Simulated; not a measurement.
# How KClO2 absorbs and reflects light

Aim: the dielectric function of KClO2, and the optical constants that follow from it.

Calculated with an electronic-structure code; DFT, PBE, plane-wave PAW, default files, scalar-relativistic, independent-particle optical response without local fields.

Most raw output is cut from this account.

## 1. The starting structure

Symmetry: Cmcm, No. 63, orthorhombic system. Conventional cell: a = 6.145 Å, b = 6.380 Å, c = 7.375 Å, α = 90.00°, β = 90.00°, γ = 90.00°. K has 8 O at 2.81 to 3.05 Å nearest. Nearest to Cl lie 2 O at 1.57 Å. Nearest to O lie 2 Cl at 1.57 to 2.90 Å and 4 K at 2.81 to 3.05 Å. Farther neighbours and most contacts between anions are not listed.

Coordinates:

```cif
data_structure
_symmetry_space_group_name_H-M 'Cmcm'
_symmetry_Int_Tables_number 63
_cell_length_a 6.1446
_cell_length_b 6.3798
_cell_length_c 7.3755
_cell_angle_alpha 90.000
_cell_angle_beta 90.000
_cell_angle_gamma 90.000
_cell_volume 289.13
loop_
_atom_site_label
_atom_site_type_symbol
_atom_site_symmetry_multiplicity
_atom_site_Wyckoff_symbol
_atom_site_fract_x
_atom_site_fract_y
_atom_site_fract_z
_atom_site_occupancy
K1 K 4 a 0.00000 0.00000 0.50000 1
Cl1 Cl 4 c 0.50000 0.03139 0.75000 1
O1 O 8 g 0.70630 0.82470 0.25000 1
```

## 2. Ground state and bands

First the ground state: is it a metal or has it a gap?

This step: DFT, PBE, plane-wave PAW, default files, scalar-relativistic, ground state.

input.yaml

```yaml
crystal:
  lattice:
    - [3.0723, -3.1899, 0.0]
    - [3.0723, 3.1899, 0.0]
    - [0.0, 0.0, 7.3755]
  atoms:
    - { symbol: K, position: [0.0, 0.0, 0.5] }
    - { symbol: K, position: [0.0, 0.0, 0.0] }
    - { symbol: Cl, position: [0.46861, 0.53139, 0.75] }
    - { symbol: Cl, position: [0.53139, 0.46861, 0.25] }
    - { symbol: O, position: [0.8816, 0.531, 0.25] }
    - { symbol: O, position: [0.1184, 0.469, 0.75] }
    - { symbol: O, position: [0.531, 0.8816, 0.75] }
    - { symbol: O, position: [0.469, 0.1184, 0.25] }
kpoints:
  mp_grid: { grid: [5, 5, 3] }
  band_path:
    path:
      - [[0.0, 0.0, 0.0], [0.4819066, 0.4819066, 0.0], [0.0, 0.5, 0.0], [0.0, 0.5, 0.5], [0.4819066, 0.4819066, 0.5], [0.0, 0.0, 0.5], [0.0, 0.0, 0.0], [-0.5, 0.5, 0.0], [-0.4819066, 0.5180934, 0.0], [-0.4819066, 0.5180934, 0.5], [-0.5, 0.5, 0.5], [-0.5, 0.5, 0.0]]
      - [[0.0, 0.0, 0.5], [-0.5, 0.5, 0.5]]
    npoints: 5
scf:
  occupations: { method: fermi_dirac, width: 0.05 }
  n_extra_bands: 12
hamiltonian:
  xc: pbe
  pseudopotentials: { kind: paw }
output:
  forces: true
  stress: true
  populations: true
  write_bands: true
  write_density: true
  write_potential: true
  elf: true
  volumetric_format: npy
```

Launch:

```
dft run input.yaml --threads 4 --pin off --max-ram 8192MiB --backend cpu --events-out ev --progress --plain --runs-dir out
```

The job ended after 4.6 s (4 threads of Arm Neoverse V1, shared host; peak memory 0.51 GiB).

This step gave:

```
free energy                  : -7499.7621 eV
Fermi energy                 : 5.945 eV
gap by band count            : 2.482 eV
electrons                    : 56
symmetry operations          : 8
pressure                     : 3.010 GPa
gap on the k-mesh            : 2.482 eV
volume                       : 144.6 Å³
gap on the path              : 2.288 eV
least direct gap on the path : 3.005 eV
```

There is a gap, 2.29 eV on the path, so no carriers' term is needed. The cell is left with a pressure of 3.0 GPa and forces up to 0.73 eV/Å, as it stands unrelaxed at this level.

The electronic bands at the labelled points (eV, zero at the Fermi level; v1 is the highest filled band, c1 the lowest empty one):

| point | v4 | v3 | v2 | v1 | c1 | c2 | c3 | c4 |
| --- | --- | --- | --- | --- | --- | --- | --- | --- |
| Γ | -4.07 | -4.05 | -1.68 | -1.20 | 2.07 | 3.33 | 3.61 | 3.75 |
| 0.40 of the way | -3.96 | -3.81 | -1.75 | -1.50 | 2.27 | 2.77 | 2.82 | 2.88 |
| X | -3.79 | -3.70 | -2.08 | -1.96 | 1.10 | 1.24 | 1.29 | 1.30 |
| 0.60 of the way | -3.95 | -3.86 | -1.89 | -1.76 | 1.29 | 1.62 | 2.45 | 2.60 |
| S | -4.16 | -3.97 | -1.76 | -1.66 | 1.34 | 1.79 | 3.03 | 3.21 |
| 0.40 of the way | -4.15 | -3.99 | -1.77 | -1.69 | 1.40 | 1.76 | 3.07 | 3.21 |
| R | -4.07 | -4.07 | -1.76 | -1.76 | 1.60 | 1.60 | 3.17 | 3.17 |
| 0.60 of the way | -3.80 | -3.80 | -1.96 | -1.96 | 1.38 | 1.38 | 1.98 | 1.98 |
| A | -3.74 | -3.74 | -2.07 | -2.07 | 1.20 | 1.20 | 1.29 | 1.29 |
| 0.40 of the way | -3.76 | -3.76 | -1.85 | -1.85 | 2.03 | 2.03 | 2.25 | 2.25 |
| Z | -4.16 | -4.16 | -1.45 | -1.45 | 2.75 | 2.75 | 3.67 | 3.67 |
| 0.40 of the way | -4.11 | -4.11 | -1.59 | -1.31 | 2.36 | 3.11 | 3.63 | 3.71 |
| Γ | -4.07 | -4.05 | -1.68 | -1.20 | 2.07 | 3.33 | 3.61 | 3.75 |
| 0.60 of the way | -3.97 | -3.85 | -1.98 | -1.70 | 1.65 | 1.82 | 2.06 | 2.10 |
| Y | -3.79 | -3.70 | -2.08 | -1.96 | 1.09 | 1.23 | 1.28 | 1.29 |
| 0.60 of the way | -3.79 | -3.70 | -2.08 | -1.96 | 1.09 | 1.24 | 1.28 | 1.29 |
| X1 | -3.79 | -3.70 | -2.08 | -1.96 | 1.10 | 1.24 | 1.29 | 1.30 |
| 0.60 of the way | -3.77 | -3.71 | -2.08 | -2.02 | 1.14 | 1.25 | 1.27 | 1.30 |
| A1 | -3.74 | -3.74 | -2.07 | -2.07 | 1.20 | 1.20 | 1.29 | 1.29 |
| 0.40 of the way | -3.74 | -3.74 | -2.07 | -2.07 | 1.20 | 1.20 | 1.28 | 1.28 |
| T | -3.74 | -3.74 | -2.07 | -2.07 | 1.20 | 1.20 | 1.28 | 1.28 |
| 0.60 of the way | -3.78 | -3.71 | -2.08 | -1.99 | 1.11 | 1.25 | 1.26 | 1.29 |
| Y | -3.79 | -3.70 | -2.08 | -1.96 | 1.09 | 1.23 | 1.28 | 1.29 |
| jump to Z | -4.16 | -4.16 | -1.45 | -1.45 | 2.75 | 2.75 | 3.67 | 3.67 |
| 0.40 of the way | -4.03 | -4.03 | -1.69 | -1.69 | 2.35 | 2.35 | 2.71 | 2.71 |
| T | -3.74 | -3.74 | -2.07 | -2.07 | 1.20 | 1.20 | 1.28 | 1.28 |

ELF in the ab plane of the conventional cell at fractional z = 0.250, with atoms of Cl and O within 0.2 Å of it. It is the smooth field of the valence electrons, not physical close to the nuclei.

Ten even steps from '0' (0.00) to '9' (0.87), each cell a mean:
```
00367676457677510
01699777678789830
01697477567559830
00488785237878620
00158984027997300
53014652014652014
97300110000100169
98521000000001379
56645410000354566
47778840002798776
68768961004896687
46757851003786675
15998720001589972
03786301210158861
01331025873012320
00000158997200000
00012357777422100
```

Valence density in the ab plane of the conventional cell at fractional z = 0.250, with atoms of Cl and O within 0.2 Å of it. It is the smooth field of the valence electrons, not physical close to the nuclei.

Ten even steps from '0' (0.0 e/Å³) to '9' (6.8 e/Å³), each cell a mean:
```
00000112012110000
00014432122342000
00028941113794000
00016831002673000
00001210000120000
00000000000000000
10000000000000001
21000000000000012
01100000000000011
12221000000012221
12476100000047522
01597200000049720
00243000000024310
00000000000000000
00000000000000000
00000001110000000
00000011111000000
```

## 3. Spectrum

With the density converged, the vertical transitions are summed over the zone.

This step: DFT, PBE, plane-wave PAW, default files, scalar-relativistic, independent-particle optical response without local fields.

input.yaml, the sections that differ from step 2:

```yaml
kpoints:
  mp_grid: { grid: [5, 5, 3] }
scf:
  occupations: { method: fixed }
output:
  optics:
    e_range: [0, 14]
    de: 0.05
    sigma: 0.1
    nscf_kmesh: { grid: [6, 6, 4] }
    bands: { spectra_wanted_up_to: 14 }
# crystal, hamiltonian: as in step 2
```

Elapsed: 74 s, on 4 threads; peak memory 1.7 GiB.

Numbers from this step:

- electronic dielectric constant ε∞, mean over x, y and z (by symmetry where fewer were run): 2.990
- absorption onset, first axis (α over 10⁴ cm⁻¹, or the direct gap if that lies higher): 4.628 eV
- main peak of Im epsilon, first axis: 6.094 eV
- photocurrent from vertical transitions in a film 500 nm thick on a perfect mirror (two passes), AM1.5G, no front reflection, all carriers collected: 0.2968 mA/cm²
- least direct gap on the mesh: 3.005 eV
- bands summed: 71
- spectra valid up to: 19.73 eV
- program's estimate of the k-sum error in Im epsilon: 0.05 %
- electrons in the f-sum: 35.04

The Im ε by photon energy; read off at these points:

| photon energy (eV) | E ∥ x | E ∥ y | E ∥ z |
| --- | --- | --- | --- |
| 2.750 | 0 | 0 | 0 |
| 3.000 | 5.5e-4 | 2.1e-4 | 0.0179 |
| 3.250 | 0.0243 | 0.0118 | 0.327 |
| 3.500 | 0.0442 | 0.0265 | 0.482 |
| 3.750 | 0.0341 | 0.0474 | 0.412 |
| 4.000 | 0.0342 | 0.181 | 0.291 |
| 4.250 | 0.0396 | 0.207 | 0.242 |
| 4.500 | 0.0660 | 0.0889 | 0.312 |
| 4.750 | 0.177 | 0.211 | 0.235 |
| 5.000 | 1.32 | 1.17 | 0.0169 |
| 5.250 | 2.17 | 1.32 | 0.0332 |
| 5.500 | 2.40 | 1.24 | 0.342 |
| 5.750 | 6.01 | 1.75 | 0.602 |
| 5.950 | 7.90 | 2.31 | 0.929 |
| 6.000 | 8.19 | 2.29 | 0.894 |
| 6.100 | 8.39 | 2.05 | 0.787 |
| 6.250 | 7.79 | 1.56 | 0.603 |
| 6.500 | 5.49 | 0.982 | 0.435 |
| 6.750 | 3.98 | 0.708 | 0.270 |
| 7.000 | 3.79 | 0.770 | 0.325 |
| 7.250 | 3.18 | 0.598 | 0.333 |
| 7.500 | 2.47 | 0.538 | 0.721 |
| 7.750 | 2.31 | 1.09 | 0.953 |
| 8.000 | 1.97 | 0.671 | 0.679 |
| 8.250 | 1.26 | 0.660 | 0.536 |
| 8.500 | 0.787 | 0.512 | 0.54 |
| 8.750 | 0.983 | 0.618 | 0.700 |
| 9.000 | 1.03 | 0.741 | 0.788 |
| 9.250 | 2.06 | 2.27 | 0.846 |
| 9.500 | 4.43 | 5.85 | 1.02 |
| 9.600 | 5.20 | 6.01 | 1.17 |
| 9.650 | 5.36 | 5.92 | 1.23 |
| 9.750 | 5.20 | 5.57 | 1.54 |
| 10.000 | 3.99 | 4.11 | 2.45 |
| 10.250 | 4.03 | 4.08 | 2.91 |
| 10.500 | 3.48 | 2.96 | 2.25 |
| 10.750 | 3.34 | 2.85 | 2.25 |
| 11.000 | 2.76 | 2.80 | 1.69 |
| 11.250 | 2.41 | 2.14 | 1.35 |
| 11.500 | 2.85 | 2.08 | 1.57 |
| 11.750 | 2.48 | 1.88 | 2.94 |
| 12.000 | 2.59 | 2.09 | 3.44 |
| 12.250 | 2.75 | 2.63 | 2.52 |
| 12.500 | 2.12 | 2.05 | 1.97 |
| 12.750 | 1.69 | 1.74 | 1.50 |
| 13.000 | 1.80 | 1.62 | 1.18 |
| 13.250 | 1.82 | 1.39 | 0.909 |
| 13.500 | 1.53 | 1.23 | 0.823 |
| 13.750 | 1.54 | 1.20 | 0.799 |
| 14.000 | 1.66 | 0.931 | 0.790 |

Re ε against photon energy:

| photon energy (eV) | E ∥ x | E ∥ y | E ∥ z |
| --- | --- | --- | --- |
| 0.0 | 3.70 | 2.84 | 2.42 |
| 0.5 | 3.71 | 2.85 | 2.43 |
| 1.0 | 3.75 | 2.86 | 2.44 |
| 1.5 | 3.80 | 2.89 | 2.47 |
| 2.0 | 3.89 | 2.94 | 2.50 |
| 2.5 | 4.02 | 3.00 | 2.57 |
| 3.0 | 4.21 | 3.10 | 2.78 |
| 3.5 | 4.46 | 3.23 | 2.60 |
| 4.0 | 4.85 | 3.44 | 2.41 |
| 4.5 | 5.59 | 3.59 | 2.53 |
| 5.0 | 7.47 | 4.32 | 2.55 |
| 5.5 | 8.01 | 3.63 | 3.04 |
| 6.0 | 5.54 | 2.82 | 2.57 |
| 6.5 | 0.423 | 2.25 | 2.42 |
| 7.0 | 1.24 | 2.83 | 2.76 |
| 7.5 | 0.982 | 3.25 | 3.06 |
| 8.0 | 0.882 | 3.04 | 2.55 |
| 8.5 | 2.04 | 3.71 | 2.91 |
| 9.0 | 3.49 | 5.11 | 3.12 |
| 9.5 | 4.46 | 5.11 | 3.56 |
| 10.0 | 1.35 | 1.44 | 3.37 |
| 10.5 | 0.822 | 0.818 | 1.92 |
| 11.0 | 0.307 | 0.559 | 1.72 |
| 11.5 | 0.914 | 0.967 | 2.82 |
| 12.0 | 0.704 | 1.43 | 1.53 |
| 12.5 | -0.293 | 0.357 | 0.506 |
| 13.0 | 0.529 | 0.685 | 0.673 |
| 13.5 | 0.357 | 0.897 | 1.12 |
| 14.0 | 0.647 | 1.06 | 1.49 |

The loss function −Im 1/ε at q → 0 has structure finer than the step of the table below, so its rows give means over 0.5 eV, whole bins alone (the curve runs from 0 to 14 eV). Peaks (eV: height): E ∥ x 8.10: 0.469, 12.70: 0.584, 13.55: 0.628; E ∥ y 6.20: 0.220, 11.20: 0.406, 13.30: 0.588; E ∥ z 6.05: 0.122, 10.95: 0.296, 13.05: 0.644.

Table of loss function −Im 1/ε at q → 0 by energy loss; means over each step:

| energy loss (eV) | E ∥ x | E ∥ y | E ∥ z |
| --- | --- | --- | --- |
| 2.5 | 0 | 0 | 0 |
| 3.0 | 2.0e-4 | 1.9e-4 | 0.00955 |
| 3.5 | 0.00202 | 0.00258 | 0.0594 |
| 4.0 | 0.00148 | 0.0135 | 0.0520 |
| 4.5 | 0.00239 | 0.0104 | 0.0463 |
| 5.0 | 0.0230 | 0.0527 | 0.00948 |
| 5.5 | 0.0407 | 0.0874 | 0.0320 |
| 6.0 | 0.0855 | 0.169 | 0.106 |
| 6.5 | 0.182 | 0.162 | 0.0703 |
| 7.0 | 0.248 | 0.0929 | 0.0411 |
| 7.5 | 0.355 | 0.0600 | 0.0725 |
| 8.0 | 0.406 | 0.0753 | 0.0970 |
| 8.5 | 0.209 | 0.0398 | 0.0649 |
| 9.0 | 0.0833 | 0.0307 | 0.0740 |
| 9.5 | 0.115 | 0.0965 | 0.0764 |
| 10.0 | 0.213 | 0.203 | 0.135 |
| 10.5 | 0.267 | 0.289 | 0.235 |
| 11.0 | 0.349 | 0.342 | 0.270 |
| 11.5 | 0.348 | 0.393 | 0.166 |
| 12.0 | 0.372 | 0.335 | 0.259 |
| 12.5 | 0.468 | 0.438 | 0.475 |
| 13.0 | 0.523 | 0.525 | 0.620 |
| 13.5 | 0.584 | 0.544 | 0.432 |

Values under 1 per cm are given as 1. Table of absorption coefficient by photon energy:

| photon energy (eV) | E ∥ x (1/cm) | E ∥ y (1/cm) | E ∥ z (1/cm) |
| --- | --- | --- | --- |
| 0.0 | 1 | 1 | 1 |
| 0.5 | 1 | 1 | 1 |
| 1.0 | 1 | 1 | 1 |
| 1.5 | 1 | 1 | 1 |
| 2.0 | 1 | 1 | 1 |
| 2.5 | 1 | 1 | 1 |
| 3.0 | 40.4 | 17.9 | 1633 |
| 3.5 | 3717 | 2613 | 52776 |
| 4.0 | 3144 | 19756 | 37968 |
| 4.5 | 6365 | 10693 | 44691 |
| 5.0 | 1.2e5 | 1.4e5 | 2686 |
| 5.5 | 2.3e5 | 1.8e5 | 54577 |
| 6.0 | 9.0e5 | 3.9e5 | 1.7e5 |
| 6.5 | 1.0e6 | 2.1e5 | 91723 |
| 7.0 | 8.3e5 | 1.6e5 | 69273 |
| 7.5 | 7.0e5 | 1.1e5 | 1.6e5 |
| 8.0 | 6.5e5 | 1.6e5 | 1.7e5 |
| 8.5 | 2.3e5 | 1.1e5 | 1.4e5 |
| 9.0 | 2.5e5 | 1.5e5 | 2.0e5 |
| 9.5 | 9.2e5 | 1.1e6 | 2.6e5 |
| 10.0 | 1.2e6 | 1.2e6 | 6.4e5 |
| 10.5 | 1.2e6 | 1.1e6 | 7.7e5 |
| 11.0 | 1.2e6 | 1.2e6 | 6.5e5 |
| 11.5 | 1.2e6 | 9.5e5 | 5.3e5 |
| 12.0 | 1.2e6 | 9.0e5 | 1.3e6 |
| 12.5 | 1.4e6 | 1.2e6 | 1.1e6 |
| 13.0 | 1.1e6 | 9.7e5 | 7.7e5 |
| 13.5 | 1.1e6 | 7.7e5 | 5.0e5 |
| 14.0 | 1.1e6 | 5.9e5 | 4.4e5 |

The reflectivity at normal incidence has structure finer than the step of the table below, so its rows give means over 0.5 eV, whole bins alone (the curve runs from 0 to 14 eV). Peaks (eV: height): E ∥ x 6.20: 33.8, 7.20: 25.1, 9.75: 25.5, 12.45: 24.7; E ∥ y 5.85: 13.5, 9.60: 26.9, 10.95: 19.7, 12.40: 18.0; E ∥ z 3.20: 6.83, 5.80: 8.23, 7.50: 8.12, 10.25: 15.3, 12.10: 19.4.

Table of reflectivity at normal incidence by photon energy; means over each step:

| photon energy (eV) | E ∥ x (%) | E ∥ y (%) | E ∥ z (%) |
| --- | --- | --- | --- |
| 0.5 | 10.0 | 6.55 | 4.77 |
| 1.0 | 10.2 | 6.62 | 4.82 |
| 1.5 | 10.4 | 6.74 | 4.92 |
| 2.0 | 10.7 | 6.92 | 5.09 |
| 2.5 | 11.2 | 7.19 | 5.40 |
| 3.0 | 11.9 | 7.59 | 6.28 |
| 3.5 | 12.8 | 8.18 | 6.03 |
| 4.0 | 14.1 | 8.93 | 5.07 |
| 4.5 | 16.6 | 9.78 | 5.17 |
| 5.0 | 21.1 | 12.4 | 5.31 |
| 5.5 | 24.9 | 11.6 | 7.30 |
| 6.0 | 32.2 | 11.9 | 6.77 |
| 6.5 | 29.8 | 6.38 | 5.13 |
| 7.0 | 22.7 | 6.88 | 6.24 |
| 7.5 | 16.0 | 8.39 | 7.83 |
| 8.0 | 10.9 | 8.61 | 6.44 |
| 8.5 | 5.40 | 10.5 | 7.26 |
| 9.0 | 10.9 | 16.0 | 8.48 |
| 9.5 | 22.1 | 25.9 | 10.6 |
| 10.0 | 22.9 | 23.1 | 14.3 |
| 10.5 | 21.9 | 19.1 | 12.6 |
| 11.0 | 19.9 | 17.3 | 8.93 |
| 11.5 | 17.5 | 12.4 | 10.4 |
| 12.0 | 17.5 | 11.7 | 17.9 |
| 12.5 | 20.9 | 15.2 | 14.6 |
| 13.0 | 14.3 | 11.0 | 7.76 |
| 13.5 | 13.0 | 7.38 | 3.38 |

Optical constants at common wavelengths, from n + ik = √ε:

| wavelength (nm) | n x | k x | R (%) x | 1/α x | n y | k y | R (%) y | 1/α y |
| --- | --- | --- | --- | --- | --- | --- | --- | --- |
| 1550 | 1.93 | 0.000 | 10.1 | over 1 mm | 1.69 | 0.000 | 6.6 | over 1 mm |
| 1064 | 1.94 | 0.000 | 10.2 | over 1 mm | 1.69 | 0.000 | 6.6 | over 1 mm |
| 800 | 1.95 | 0.000 | 10.4 | over 1 mm | 1.70 | 0.000 | 6.8 | over 1 mm |
| 633 | 1.97 | 0.000 | 10.7 | over 1 mm | 1.71 | 0.000 | 6.9 | over 1 mm |
| 532 | 1.99 | 0.000 | 11.0 | over 1 mm | 1.73 | 0.000 | 7.1 | over 1 mm |
| 450 | 2.03 | 0.000 | 11.5 | over 1 mm | 1.74 | 0.000 | 7.4 | over 1 mm |
| 193 | 1.86 | 1.672 | 32.2 | 9.2 nm | 1.53 | 0.370 | 6.4 | 42 nm |

Rows near the edge hang on the gap, which this functional as a rule makes too small, and phonon-assisted absorption is left out.

A film 1 µm thick would pass 86 % of daylight and look colourless in transmission (x = 0.314, y = 0.331).

The f-sum over the summed bands holds 35.0 of the cell's 56 electrons outside the frozen cores, 28 of which lie in bands more than 12 eV below the Fermi level, whose transitions come at higher energies. Up to 14 eV the strength has a mean oscillator energy of 8.4 eV, and these transitions give 80 % of ε∞ − 1 along x; the rest comes from higher ones.

## 4. Static response with local fields

A static field by perturbation theory: the induced potential is included, and the Born charges come with it.

This step: DFT, PBE, plane-wave PAW, default files, scalar-relativistic, static field response by perturbation theory with local fields.

input.yaml, as its differences from that of step 3:

```diff
@@ -21,8 +21,2 @@
   pseudopotentials: { kind: paw }
-output:
-  optics:
-    e_range: [0, 14]
-    de: 0.05
-    sigma: 0.1
-    nscf_kmesh: { grid: [6, 6, 4] }
-    bands: { spectra_wanted_up_to: 14 }
+dielectric: {}
```

Run time: 53 s. Hardware: 4 threads; peak memory 1.2 GiB; 3.3 min of CPU time.

This step gave:

```
electronic dielectric constant ε∞, mean over x, y and z (by symmetry where fewer were run) : 2.554
```

ε∞ with local fields:

```
2.95 0.00 0.00
0.00 2.49 0.00
0.00 0.00 2.22
```

Diagonal elements. Born, by row:

| atom | Z*xx (e) | Z*yy (e) | Z*zz (e) |
| --- | --- | --- | --- |
| K1 | 1.252 | 1.157 | 1.217 |
| K2 | 1.252 | 1.157 | 1.217 |
| Cl3 | 2.25 | 0.779 | 0.147 |
| Cl4 | 2.25 | 0.779 | 0.147 |
| O5 | -1.751 | -0.968 | -0.682 |
| O6 | -1.751 | -0.968 | -0.682 |
| O7 | -1.751 | -0.968 | -0.682 |
| O8 | -1.751 | -0.968 | -0.682 |

The principal values of the ε∞ with local fields are 2.22, 2.49 and 2.95.

## 5. Summary of results

```json
{
 "gap on the path": "2.29 eV",
 "least direct gap on the path": "3.01 eV",
 "electronic dielectric constant ε∞, mean over x, y and z (by symmetry where fewer were run) (independent particles)": "2.99",
 "absorption onset, first axis (α over 10⁴ cm⁻¹, or the direct gap if that lies higher)": "4.63 eV",
 "main peak of Im epsilon, first axis": "6.09 eV",
 "photocurrent from vertical transitions in a film 500 nm thick on a perfect mirror (two passes), AM1.5G, no front reflection, all carriers collected": "0.297 mA/cm²",
 "electronic dielectric constant ε∞, mean over x, y and z (by symmetry where fewer were run) (static response with local fields)": "2.55"
}
```

At this level (PBE, independent particles) KClO2 has a mean ε∞ = 2.99 (2.55 with local fields) and n = 1.93 at 1550 nm (E ∥ x); absorption sets in near 4.6 eV, and Im ε peaks at 6.1 eV (E ∥ x). The gap is indirect (2.29 eV), so absorption without phonons can begin only at the direct gap of 3.01 eV. The absorption coefficient passes 10⁴ cm⁻¹ only at 4.63 eV, 1.62 eV above the least direct gap: the lowest transitions are weak or forbidden for this polarisation, or few states take part. Distinct maxima of Im ε, read by a parabola through the highest points, lie at 6.09 eV (8.4), 9.67 eV (5.4), 11.56 eV (2.9) and 12.32 eV (2.8) for E ∥ x. The static values by axis are 3.70 (x), 2.84 (y), 2.42 (z). The f-sum over the summed bands holds 35.0 of the cell's 56 electrons outside the frozen cores, 28 of which lie in bands more than 12 eV below the Fermi level, whose transitions come at higher energies. Up to 14 eV the strength has a mean oscillator energy of 8.4 eV, and these transitions give 80 % of ε∞ − 1 along x; the rest comes from higher ones. A film 1 µm thick would pass 86 % of daylight and look colourless in transmission (x = 0.314, y = 0.331). With local fields and the functional's kernel the static response is 2.55 against 2.99 for independent particles (-15 %). In the base spectrum excitons and phonon-assisted transitions are missing, and so are local fields; PBE gaps are as a rule too small, which pulls the onset down and ε∞ up. In the base run ε includes the program's bounded estimate of what the bands above those summed add.

[Logs are printed without paths, hosts, clocks, repeated set-up lines and the standing remarks that a program may print on its own settings, such as how far it seeks lower states.]

[Hosts, paths, dates, database ids (printed as entryN), source tags and the programs' standing remarks are cut or masked in the printed files.]
